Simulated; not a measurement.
The system is SiSe2 (model structure).

The cell holds 3 atoms: 2 Se and 1 Si. Cell: a = 3.578 Å, b = 3.526 Å, c = 17.870 Å, α = 90.0°, β = 90.0°, γ = 120.5°. All Sn replaced by Si in a single layer of SnSe2. Vacuum lies along c.

```xyz
3
Lattice="3.5782 0.0000 0.0000 -1.7891 3.0381 0.0000 0.0000 0.0000 17.8700" Properties=species:S:1:pos:R:3
Se    0.0000    2.0254    7.4985
Se    1.7891    1.0127   10.3715
Si    0.0000    0.0000    8.9350
```

Method: DFT, PBE, plane-wave PAW, default files, scalar-relativistic, independent-particle optical response without local fields. Run with response mesh 16×16×1, line width 0.05 eV, cutoff 420 eV, fixed occupations, geometry relaxed. Values taken over the cell's volume include its vacuum. The atoms keep their fractional positions in the strained cell; they aren't relaxed. Excitons and phonon-assisted transitions are missing, and so are local fields; PBE gaps are as a rule too small, which pulls the onset down and the polarisability up.

Question: Predict the absorbance of the free sheet against photon energy.

Light drives vertical transitions, so the absorption sets in only above the least direct gap, 1.07 eV, apart from the broadening. The most distinct maxima of the absorbance of the free sheet (E ∥ x) lie at 3.95, 4.85, 5.95 and 7.75 eV, the highest at 4.85 eV. It passes 3 % of its top at 1.6 eV.

The absorbance of the free sheet has structure finer than the step of the table below, so its rows give means over 0.5 eV, whole bins alone (the curve runs from 0 to 20 eV). Peaks (eV: height): E ∥ x 3.95: 25.7, 4.85: 30.0, 5.95: 21.3, 7.75: 13.3; E ∥ y 3.95: 23.3, 4.85: 29.7, 5.95: 21.5, 6.55: 17.9, 7.70: 14.0.

Absorbance of the free sheet against photon energy; means over each step:

| photon energy (eV) | E ∥ x (%) | E ∥ y (%) |
| --- | --- | --- |
| 0.5 | 0 | 0 |
| 1.0 | 0.0763 | 0.0846 |
| 1.5 | 0.802 | 0.816 |
| 2.0 | 1.65 | 1.54 |
| 2.5 | 3.02 | 3.39 |
| 3.0 | 5.44 | 6.00 |
| 3.5 | 13.9 | 14.6 |
| 4.0 | 21.6 | 19.4 |
| 4.5 | 16.4 | 15.2 |
| 5.0 | 22.9 | 22.5 |
| 5.5 | 17.9 | 16.9 |
| 6.0 | 18.5 | 19.3 |
| 6.5 | 15.7 | 16.3 |
| 7.0 | 9.54 | 10.4 |
| 7.5 | 8.69 | 10.3 |
| 8.0 | 9.76 | 10.0 |
| 8.5 | 9.24 | 10.1 |
| 9.0 | 8.75 | 8.76 |
| 9.5 | 6.62 | 6.30 |
| 10.0 | 4.66 | 4.42 |
| 10.5 | 3.83 | 3.71 |
| 11.0 | 4.61 | 4.60 |
| 11.5 | 4.83 | 4.66 |
| 12.0 | 4.81 | 4.90 |
| 12.5 | 3.89 | 4.05 |
| 13.0 | 3.77 | 3.80 |
| 13.5 | 3.71 | 3.78 |
| 14.0 | 3.93 | 3.92 |
| 14.5 | 2.95 | 3.02 |
| 15.0 | 2.19 | 2.16 |
| 15.5 | 2.34 | 2.27 |
| 16.0 | 2.19 | 2.33 |
| 16.5 | 2.13 | 2.07 |
| 17.0 | 1.98 | 1.87 |
| 17.5 | 1.87 | 1.78 |
| 18.0 | 1.85 | 1.87 |
| 18.5 | 1.80 | 1.74 |
| 19.0 | 1.60 | 1.59 |
| 19.5 | 1.40 | 1.41 |

The run (SCF and optical response, PBE, SiSe2, 3 atoms, k-mesh 9×9×1, cutoff 420 eV, dense mesh 16×16×1) took 37 s on 4 threads of Arm Neoverse V2, shared host.

[Logs are printed without paths, hosts, clocks, repeated set-up lines and the standing remarks that a program may print on its own settings, such as how far it seeks lower states.]

[Hosts, paths, dates, database ids (printed as entryN), source tags and the programs' standing remarks are cut or masked in the printed files.]
